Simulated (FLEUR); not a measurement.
# Magnetic state of NaMnCl3 from several starts, part 2 of 2

Wanted: the moments of NaMnCl3 and the energy of each order that was tried.

FLEUR MaX-R8.1; PBE with U = 4 eV on Mn d; all-electron FLAPW, Dirac cores, scalar-relativistic bands.

So far. Step 2 (Order 1, typed as ferro ++): After 18 cycles the largest moment stands at 4.76 μB.

**3. Start 2: antiferro +-**

An opposed order shows whether neighbours prefer unlike signs.

Contents of inp.xml:

```
<?xml version="1.0" encoding="UTF-8" standalone="no"?>
<fleurInput fleurInputVersion="0.39">
   <comment>
      NaMnCl3
   </comment>
   <calculationSetup>
      <cutoffs Kmax="4.1" Gmax="12.3" GmaxXC="12.3" numbands="0"/>
      <scfLoop itmax="120" minDistance="0.0001" maxIterBroyd="15" imix="Anderson" alpha="0.05" precondParam="0.0" spinf="2.0" sdNocoIR="T"/>
      <coreElectrons ctail="T" frcor="F" kcrel="0" coretail_lmax="0"/>
      <xcFunctional name="pbe" relativisticCorrections="F"/>
      <magnetism jspins="2"/>
      <soc l_soc="F" theta="0.0" phi="0.0" spav="F"/>
      <expertModes spex="0" secvar="F"/>
      <geometryOptimization l_f="F" forcealpha="1.0" forcemix="BFGS" epsdisp="0.00001" epsforce="0.00001"/>
      <ldaU l_linMix="F" mixParam="0.05" spinf="1.0"/>
   </calculationSetup>
   <cell>
      <bzIntegration valenceElectrons="90.0" mode="hist" fermiSmearingEnergy="0.00183747">
         <kPointListSelection listName="default-1"/>
         <xi:include xmlns:xi="http://www.w3.org/2001/XInclude" href="kpts.xml"> </xi:include>
      </bzIntegration>
      <xi:include xmlns:xi="http://www.w3.org/2001/XInclude" href="sym.xml"> </xi:include>
      <bulkLattice scale="1.0">
         <bravaisMatrix>
            <row-1>    6.2275924436004022     3.5955021737185451    11.7333095076413993</row-1>
            <row-2>   -6.2275924436004022     3.5955021737185451    11.7333095076413993</row-2>
            <row-3>    0.0000000000000000    -7.1910043474181924    11.7333095076413993</row-3>
         </bravaisMatrix>
      </bulkLattice>
   </cell>
   <atomSpecies>
      <species name="Sodium (Na)" element="Na" atomicNumber="11">
         <mtSphere radius="2.8" gridPoints="925" logIncrement="0.012"/>
         <atomicCutoffs lmax="10" lnonsphr="8"/>
         <electronConfig flipSpins="F">
            <coreConfig>(1s1/2)</coreConfig>
            <valenceConfig>(2s1/2) (2p1/2) (2p3/2) (3s1/2)</valenceConfig>
            <stateOccupation state="(3s1/2)" spinUp="0.500000" spinDown="0.500000"/>
         </electronConfig>
         <energyParameters s="3" p="3" d="3" f="4"/>
         <lo type="SCLO" l="0" n="2" eDeriv="0"/>
         <lo type="SCLO" l="1" n="2" eDeriv="0"/>
      </species>
      <species name="Manganese 4.501" element="Mn" atomicNumber="25">
         <mtSphere radius="2.8" gridPoints="925" logIncrement="0.013"/>
         <atomicCutoffs lmax="10" lnonsphr="8"/>
         <electronConfig flipSpins="F">
            <coreConfig>(1s1/2) (2s1/2) (2p1/2) (2p3/2)</coreConfig>
            <valenceConfig>(3s1/2) (3p1/2) (3p3/2) (4s1/2) (3d3/2) (3d5/2)</valenceConfig>
            <stateOccupation state="(3d3/2)" spinUp="1.7505" spinDown="0.2495"/>
            <stateOccupation state="(3d5/2)" spinUp="3.0" spinDown="0.0"/>
         </electronConfig>
         <energyParameters s="4" p="4" d="3" f="4"/>
         <ldaU l="2" U="4.0" J="0.0" l_amf="F"/>
         <lo type="SCLO" l="0" n="3" eDeriv="0"/>
         <lo type="SCLO" l="1" n="3" eDeriv="0"/>
      </species>
      <species name="Manganese -4.501" element="Mn" atomicNumber="25">
         <mtSphere radius="2.8" gridPoints="925" logIncrement="0.013"/>
         <atomicCutoffs lmax="10" lnonsphr="8"/>
         <electronConfig flipSpins="F">
            <coreConfig>(1s1/2) (2s1/2) (2p1/2) (2p3/2)</coreConfig>
            <valenceConfig>(3s1/2) (3p1/2) (3p3/2) (4s1/2) (3d3/2) (3d5/2)</valenceConfig>
            <stateOccupation state="(3d3/2)" spinUp="0.2495" spinDown="1.7505"/>
            <stateOccupation state="(3d5/2)" spinUp="0.0" spinDown="3.0"/>
         </electronConfig>
         <energyParameters s="4" p="4" d="3" f="4"/>
         <ldaU l="2" U="4.0" J="0.0" l_amf="F"/>
         <lo type="SCLO" l="0" n="3" eDeriv="0"/>
         <lo type="SCLO" l="1" n="3" eDeriv="0"/>
      </species>
      <species name="Chlorine (Cl)" element="Cl" atomicNumber="17">
         <mtSphere radius="1.83" gridPoints="605" logIncrement="0.019"/>
         <atomicCutoffs lmax="8" lnonsphr="6"/>
         <electronConfig flipSpins="F">
            <coreConfig>(1s1/2) (2s1/2) (2p1/2) (2p3/2)</coreConfig>
            <valenceConfig>(3s1/2) (3p1/2) (3p3/2)</valenceConfig>
            <stateOccupation state="(3p1/2)" spinUp="0.833333" spinDown="0.833333"/>
            <stateOccupation state="(3p3/2)" spinUp="1.666667" spinDown="1.666667"/>
         </electronConfig>
         <energyParameters s="3" p="3" d="3" f="4"/>
      </species>
   </atomSpecies>
   <atomGroups>
      <atomGroup species="Sodium (Na)">
         <relPos label="                   1">.1449000000 .1449000000 .1449000000</relPos>
         <force calculate="T" relaxXYZ="TTT"/>
      </atomGroup>
      <atomGroup species="Sodium (Na)">
         <relPos label="                   2">-.1449000000 -.1449000000 -.1449000000</relPos>
         <force calculate="T" relaxXYZ="TTT"/>
      </atomGroup>
      <atomGroup species="Manganese 4.501">
         <relPos label="                   3">.3407000000 .3407000000 .3407000000</relPos>
         <force calculate="T" relaxXYZ="TTT"/>
      </atomGroup>
      <atomGroup species="Manganese -4.501">
         <relPos label="                   4">-.3407000000 -.3407000000 -.3407000000</relPos>
         <force calculate="T" relaxXYZ="TTT"/>
      </atomGroup>
      <atomGroup species="Chlorine (Cl)">
         <relPos label="                   5">.4490000000 -.2831000000 .0672000000</relPos>
         <relPos label="                   6">.0672000000 .4490000000 -.2831000000</relPos>
         <relPos label="                   7">-.2831000000 .0672000000 .4490000000</relPos>
         <force calculate="T" relaxXYZ="TTT"/>
      </atomGroup>
      <atomGroup species="Chlorine (Cl)">
         <relPos label="                   8">-.4490000000 .2831000000 -.0672000000</relPos>
         <relPos label="                   9">-.0672000000 -.4490000000 .2831000000</relPos>
         <relPos label="                  10">.2831000000 -.0672000000 -.4490000000</relPos>
         <force calculate="T" relaxXYZ="TTT"/>
      </atomGroup>
   </atomGroups>
   <output dos="F" band="F" slice="F">
      <bandDOS minEnergy="-.5*Htr" maxEnergy="0.5*Htr" sigma="0.015" storeEVData="T"/>
      <plotting iplot="0" polar="F">
         <plot TwoD="T" vec1="  1.0  0.0  0.0" vec2="  0.0  1.0  0.0" vec3="  0.0  0.0  1.0" zero="  0.0  0.0  0.0" file="plot"/>
      </plotting>
      <moessbauerParams electricFieldGradient="F" isomerShift="F" coreHyperfine="F" valenceHyperfine="F"/>
   </output>
</fleurInput>
```

Contents of crystal.txt:

```
NaMnCl3
&input film=F cartesian=F /
3.29549999999  1.90265781211  6.20900000000
-3.29549999999  1.90265781211  6.20900000000
0.00000000000  -3.80531562421  6.20900000000
1.8897261246
1.0 1.0 1.0

10
11 0.14490000000  0.14490000000  0.14490000000
11 0.85510000000  0.85510000000  0.85510000000
25 0.34070000000  0.34070000000  0.34070000000 : 4.501
25 0.65930000000  0.65930000000  0.65930000000 : -4.501
17 0.44900000000  0.71690000000  0.06720000000
17 0.06720000000  0.44900000000  0.71690000000
17 0.71690000000  0.06720000000  0.44900000000
17 0.55100000000  0.28310000000  0.93280000000
17 0.93280000000  0.55100000000  0.28310000000
17 0.28310000000  0.93280000000  0.55100000000

&kpt div1=4 div2=4 div3=4 gamma=T /
```

The run is started by

```
> OMP_NUM_THREADS=1 inpgen -f crystal.txt > inpgen.log  # inp.xml is then edited as shown
> OMP_NUM_THREADS=1 mpirun -n 4 fleur_MPI > fleur.log
```

What it wrote:

```text
[banner, memory and clock lines left out]
Welcome to FLEUR        (www.flapw.de)
      MaX-Release 8.1          (www.max-centre.eu)

 ========== k-point set info ==========
 Selected k-point list: default-1
 k-point list type: mesh
 0 x 0 x 0
 Number of k points: 16

 ------------Calculation Setup---------------------------
 Number of PE/node        :            4
 Number of OMP-threads    :            1
 k-points in parallel     :            4
 pe's per k-point         :            1
 No of k-point loops      :            4
 Eigenvalue solver        :       lapack
 Number of basis functions:         1906
 Approximate size of matrices (H+S) per k-point:         0.108 GB
 no density matrix found ... skipping LDA+U
 Reset of history
 Iteration:     1   Distance:       5.61572381 me/bohr^3
 Iteration:     2   Distance:       5.32988043 me/bohr^3
 Iteration:     3   Distance:       4.91675205 me/bohr^3
 Iteration:     4   Distance:       2.53708098 me/bohr^3
 Iteration:     5   Distance:       0.94335517 me/bohr^3
 Iteration:     6   Distance:       0.83093964 me/bohr^3
 Iteration:     7   Distance:       0.21984788 me/bohr^3
 Iteration:     8   Distance:       0.15880648 me/bohr^3
 Iteration:     9   Distance:       0.05356287 me/bohr^3
 Iteration:    10   Distance:       0.02097625 me/bohr^3
 Iteration:    11   Distance:       0.01468706 me/bohr^3
 Iteration:    12   Distance:       0.00340600 me/bohr^3
 Iteration:    13   Distance:       0.00295695 me/bohr^3
 Iteration:    14   Distance:       0.00087969 me/bohr^3
 Iteration:    15   Distance:       0.00026488 me/bohr^3
 Iteration:    16   Distance:       0.00021583 me/bohr^3
 Iteration:    17   Distance:       0.00019415 me/bohr^3
 Iteration:    18   Distance:       0.00009568 me/bohr^3

 ********************************************************************
 Run finished successfully
 Stop message:
   all done
 ********************************************************************

--- out.xml (last complete iteration) ---
<iteration numberForCurrentRun="   18" overallNumber="   18">
         [... left out ...]
         <bandgap value="4.5900470063" units="eV"/>
         <sumValenceSingleParticleEnergies value="-54.1071108922" units="Htr"/>
         <FermiEnergy value="0.0411256327" units="Htr"/>
         <valenceDensity>
            <mtCharges spin="1">
               <mtCharge atomType="1" total="4.1917893" s="1.0590621" p="3.0690538" d="0.0439284" f="0.0138363"/>
               <mtCharge atomType="2" total="4.1943390" s="1.0600127" p="3.0701853" d="0.0443838" f="0.0138647"/>
               <mtCharge atomType="3" total="9.4869170" s="1.2072534" p="3.2517843" d="4.9647502" f="0.0447402"/>
               <mtCharge atomType="4" total="4.7358386" s="1.1661867" p="3.2179690" d="0.2860605" f="0.0456981"/>
               <mtCharge atomType="5" total="2.2404443" s="0.7107121" p="1.5255665" d="0.0038077" f="0.0003017"/>
               <mtCharge atomType="6" total="2.2398301" s="0.7106212" p="1.5256011" d="0.0033050" f="0.0002588"/>
            </mtCharges>
            <mtCharges spin="2">
               <mtCharge atomType="1" total="4.1943218" s="1.0600017" p="3.0701769" d="0.0443835" f="0.0138660"/>
               <mtCharge atomType="2" total="4.1918027" s="1.0590715" p="3.0690606" d="0.0439281" f="0.0138349"/>
               <mtCharge atomType="3" total="4.7358499" s="1.1661842" p="3.2179689" d="0.2860722" f="0.0457011"/>
               <mtCharge atomType="4" total="9.4869161" s="1.2072521" p="3.2517842" d="4.9647508" f="0.0447404"/>
               <mtCharge atomType="5" total="2.2398304" s="0.7106205" p="1.5256022" d="0.0033050" f="0.0002588"/>
               <mtCharge atomType="6" total="2.2404436" s="0.7107130" p="1.5255649" d="0.0038077" f="0.0003017"/>
            </mtCharges>
            <spinDependentCharge spin="1" total="45.0000000" interstitial="8.9502929" mtSpheres="36.0497071"/>
            <spinDependentCharge spin="2" total="45.0000000" interstitial="8.9502876" mtSpheres="36.0497124"/>
            <totalCharge value="90.0000000000"/>
         </valenceDensity>
         [... left out ...]
         <magneticMomentsInMTSpheres units="muBohr">
            <globalMagMoment atomType="1" vec="0.00000   0.00000  -0.00253"/>
            <localMagMoment atomType="1" vec="0.00000   0.00000  -0.00253"/>
            <globalMagMoment atomType="2" vec="0.00000   0.00000   0.00254"/>
            <localMagMoment atomType="2" vec="0.00000   0.00000   0.00254"/>
            <globalMagMoment atomType="3" vec="0.00000   0.00000   4.75107"/>
            <localMagMoment atomType="3" vec="0.00000   0.00000   4.75107"/>
            <globalMagMoment atomType="4" vec="0.00000   0.00000  -4.75108"/>
            <localMagMoment atomType="4" vec="0.00000   0.00000  -4.75108"/>
            <globalMagMoment atomType="5" vec="0.00000   0.00000   0.00061"/>
            <localMagMoment atomType="5" vec="0.00000   0.00000   0.00061"/>
            <globalMagMoment atomType="6" vec="0.00000   0.00000  -0.00061"/>
            <localMagMoment atomType="6" vec="0.00000   0.00000  -0.00061"/>
         </magneticMomentsInMTSpheres>
         [... left out ...]
         <totalEnergy value="    -5411.6389903544" units="Htr">
            <sumOfEigenvalues value="    -3086.9095386327">
               <coreElectrons value="-3032.8024277406"/>
               <valenceElectrons value="-54.1071108922"/>
            </sumOfEigenvalues>
            <densityCoulombPotentialIntegral value="-8149.7230193453"/>
            <densityEffectivePotentialIntegral value="-8541.7269328546"/>
            <chargeDenXCDenIntegral value="-302.8998116762"/>
            <FockExchangeEnergyValence value="0.0000000000"/>
            <FockExchangeEnergyCore value="0.0000000000"/>
         [... left out ...]
            <dftUCorrection value="-0.7288287032"/>
            <tkbTimesEntropy value="0.0000000000"/>
            <freeEnergy value="-5411.6389903544"/>
            <extrapolationTo0K value="-5411.6389903544"/>
         </totalEnergy>
         [... left out ...]
         <ldaUDensityMatrixConvergence>
            <distance spin="1" distance="0.000006"/>
            <distance spin="2" distance="0.000005"/>
         </ldaUDensityMatrixConvergence>
         <densityConvergence units="me/bohr^3">
            <chargeDensity spin="1" distance="0.0000611286"/>
            <chargeDensity spin="2" distance="0.0000556516"/>
            <overallChargeDensity distance="0.0000671749"/>
            <spinDensity distance="0.0000956825"/>
         </densityConvergence>
      </iteration>
```

Elapsed: 17 min, on 4 MPI ranks of Arm Neoverse V1, shared host; peak memory 1.4 GiB.

Spin moment in the muffin-tin sphere by atom:

```csv
atom,spin moment in the muffin-tin sphere (μB)
Na1,0.00
Na2,0.00
Mn3,4.75
Mn4,-4.75
Cl5,0.00
Cl6,0.00
Cl7,0.00
Cl8,0.00
Cl9,0.00
Cl10,0.00
```

This step gave:

- free energy: -147258.1988 eV
- program's band gap on this mesh (in a metal only a level spacing): 4.590 eV
- magnetization: 0 μB
- final state: antiferromagnetic

It lies 1.09 meV a seeded atom over the first start, and its largest moment is 4.75 μB against 4.76 μB.

**4. Run 3 (no spin polarisation)**

A spinless run shows what the cell costs with no moments; under a U that can hold a penalty on part-filled orbitals beside the lost exchange.

Edit inp.xml of step 3 so:

```diff
@@ -10,3 +10,3 @@
       <xcFunctional name="pbe" relativisticCorrections="F"/>
-      <magnetism jspins="2"/>
+      <magnetism jspins="1"/>
       <soc l_soc="F" theta="0.0" phi="0.0" spav="F"/>
@@ -43,3 +43,3 @@
       </species>
-      <species name="Manganese 4.501" element="Mn" atomicNumber="25">
+      <species name="Manganese (Mn)" element="Mn" atomicNumber="25">
          <mtSphere radius="2.8" gridPoints="925" logIncrement="0.013"/>
@@ -49,18 +49,4 @@
             <valenceConfig>(3s1/2) (3p1/2) (3p3/2) (4s1/2) (3d3/2) (3d5/2)</valenceConfig>
-            <stateOccupation state="(3d3/2)" spinUp="1.7505" spinDown="0.2495"/>
-            <stateOccupation state="(3d5/2)" spinUp="3.0" spinDown="0.0"/>
-         </electronConfig>
-         <energyParameters s="4" p="4" d="3" f="4"/>
-         <ldaU l="2" U="4.0" J="0.0" l_amf="F"/>
-         <lo type="SCLO" l="0" n="3" eDeriv="0"/>
-         <lo type="SCLO" l="1" n="3" eDeriv="0"/>
-      </species>
-      <species name="Manganese -4.501" element="Mn" atomicNumber="25">
-         <mtSphere radius="2.8" gridPoints="925" logIncrement="0.013"/>
-         <atomicCutoffs lmax="10" lnonsphr="8"/>
-         <electronConfig flipSpins="F">
-            <coreConfig>(1s1/2) (2s1/2) (2p1/2) (2p3/2)</coreConfig>
-            <valenceConfig>(3s1/2) (3p1/2) (3p3/2) (4s1/2) (3d3/2) (3d5/2)</valenceConfig>
-            <stateOccupation state="(3d3/2)" spinUp="0.2495" spinDown="1.7505"/>
-            <stateOccupation state="(3d5/2)" spinUp="0.0" spinDown="3.0"/>
+            <stateOccupation state="(3d3/2)" spinUp="1.000000" spinDown="1.000000"/>
+            <stateOccupation state="(3d5/2)" spinUp="1.500000" spinDown="1.500000"/>
          </electronConfig>
@@ -86,5 +72,2 @@
          <relPos label="                   1">.1449000000 .1449000000 .1449000000</relPos>
-         <force calculate="T" relaxXYZ="TTT"/>
-      </atomGroup>
-      <atomGroup species="Sodium (Na)">
          <relPos label="                   2">-.1449000000 -.1449000000 -.1449000000</relPos>
@@ -92,7 +75,4 @@
       </atomGroup>
-      <atomGroup species="Manganese 4.501">
+      <atomGroup species="Manganese (Mn)">
          <relPos label="                   3">.3407000000 .3407000000 .3407000000</relPos>
-         <force calculate="T" relaxXYZ="TTT"/>
-      </atomGroup>
-      <atomGroup species="Manganese -4.501">
          <relPos label="                   4">-.3407000000 -.3407000000 -.3407000000</relPos>
@@ -104,5 +84,2 @@
          <relPos label="                   7">-.2831000000 .0672000000 .4490000000</relPos>
-         <force calculate="T" relaxXYZ="TTT"/>
-      </atomGroup>
-      <atomGroup species="Chlorine (Cl)">
          <relPos label="                   8">-.4490000000 .2831000000 -.0672000000</relPos>
```

Edit crystal.txt of step 3 so:

```diff
@@ -11,4 +11,4 @@
 11 0.85510000000  0.85510000000  0.85510000000
-25 0.34070000000  0.34070000000  0.34070000000 : 4.501
-25 0.65930000000  0.65930000000  0.65930000000 : -4.501
+25 0.34070000000  0.34070000000  0.34070000000
+25 0.65930000000  0.65930000000  0.65930000000
 17 0.44900000000  0.71690000000  0.06720000000
```

What it wrote:

```text
[banner, memory and clock lines left out]
Welcome to FLEUR        (www.flapw.de)
      MaX-Release 8.1          (www.max-centre.eu)

 ========== k-point set info ==========
 Selected k-point list: default-1
 k-point list type: mesh
 0 x 0 x 0
 Number of k points: 16

 [... set-up left out ...]
 no density matrix found ... skipping LDA+U
 Reset of history
 Iteration:     1   Distance:      16.75115528 me/bohr^3
 Iteration:     2   Distance:      18.12717382 me/bohr^3
 Iteration:     3   Distance:      17.16329884 me/bohr^3
 Iteration:     4   Distance:       6.18139645 me/bohr^3
[...]
<sumOfEigenvalues value="    -3086.8107184900">
               <coreElectrons value="-3033.6265918756"/>
               <valenceElectrons value="-53.1841266144"/>
            </sumOfEigenvalues>
         [... left out ...]
            <freeEnergy value="-5411.2533394611"/>
            <extrapolationTo0K value="-5411.2496834388"/>
         </totalEnergy>
         [... left out ...]
         <ldaUDensityMatrixConvergence>
            <distance spin="1" distance="0.000010"/>
         </ldaUDensityMatrixConvergence>
         <densityConvergence units="me/bohr^3">
            <chargeDensity spin="1" distance="0.0000702697"/>
         </densityConvergence>
      </iteration>
```

The job ended after 6.9 min (4 MPI ranks; peak memory 0.85 GiB; 28 min of CPU time).

Read from the output:

```yaml
free_energy: -147247.7047 eV
program_s_band_gap_on_this_mesh_in_a_metal_only_a_level_spacing: 0.001044 eV
final_state: non-magnetic (no spin polarisation)
```

It lies 5248 meV a seeded atom over the first start.

**5. The states side by side**

Free energies are divided by the number of seeded atoms.

Orders:

| start | final state | typed order kept | energy over the lowest (meV a seeded atom) | largest sphere moment (μB) | net moment (μB a primitive cell) | mesh matched | CPU time (s) |
| --- | --- | --- | --- | --- | --- | --- | --- |
| ferro ++ | ferromagnetic | yes | 0 | 4.761 | 10 | yes | 1535 |
| antiferro +- | antiferromagnetic | yes | 1.091 | 4.751 | 0 | yes | 4174 |
| no spin polarisation | non-magnetic | - | 5248 | 0 | 0 | yes | 1651 |

**6. What came out**

```
lowest state found                                                       : ferromagnetic (typed ferro ++)
largest site spin moment                                                 : 4.76 μB
next finished state                                                      : antiferromagnetic, 1.09 meV a seeded atom higher
spinless run over the lowest (under a U no clean measure of the moments) : 5248 meV a seeded atom
```

The lowest state found is ferromagnetic, reached from the start ferro ++, with moments up to 4.76 μB. The two lowest states lie so close that the mesh, the functional or spin–orbit coupling could swap them. Under a U a spinless run can be left with part-filled orbitals, which the U penalises, or fall into a low-spin state, so its energy is no clean measure of what the moments gain. This is the lowest of 3 finished starts, no proof of the ground state.

[Logs and program files are shortened in this print: banners, set-up blocks, solver, clock and traceback lines can be left out without a mark of their own.]

[Logs are printed without paths, hosts, clocks, repeated set-up lines and the standing remarks that a program may print on its own settings, such as how far it seeks lower states.]

[Hosts, paths, dates, database ids (printed as entryN), source tags and the programs' standing remarks are cut or masked in the printed files.]

[Where a cell is said to come from a database of computed structures, the database is the Materials Project.]
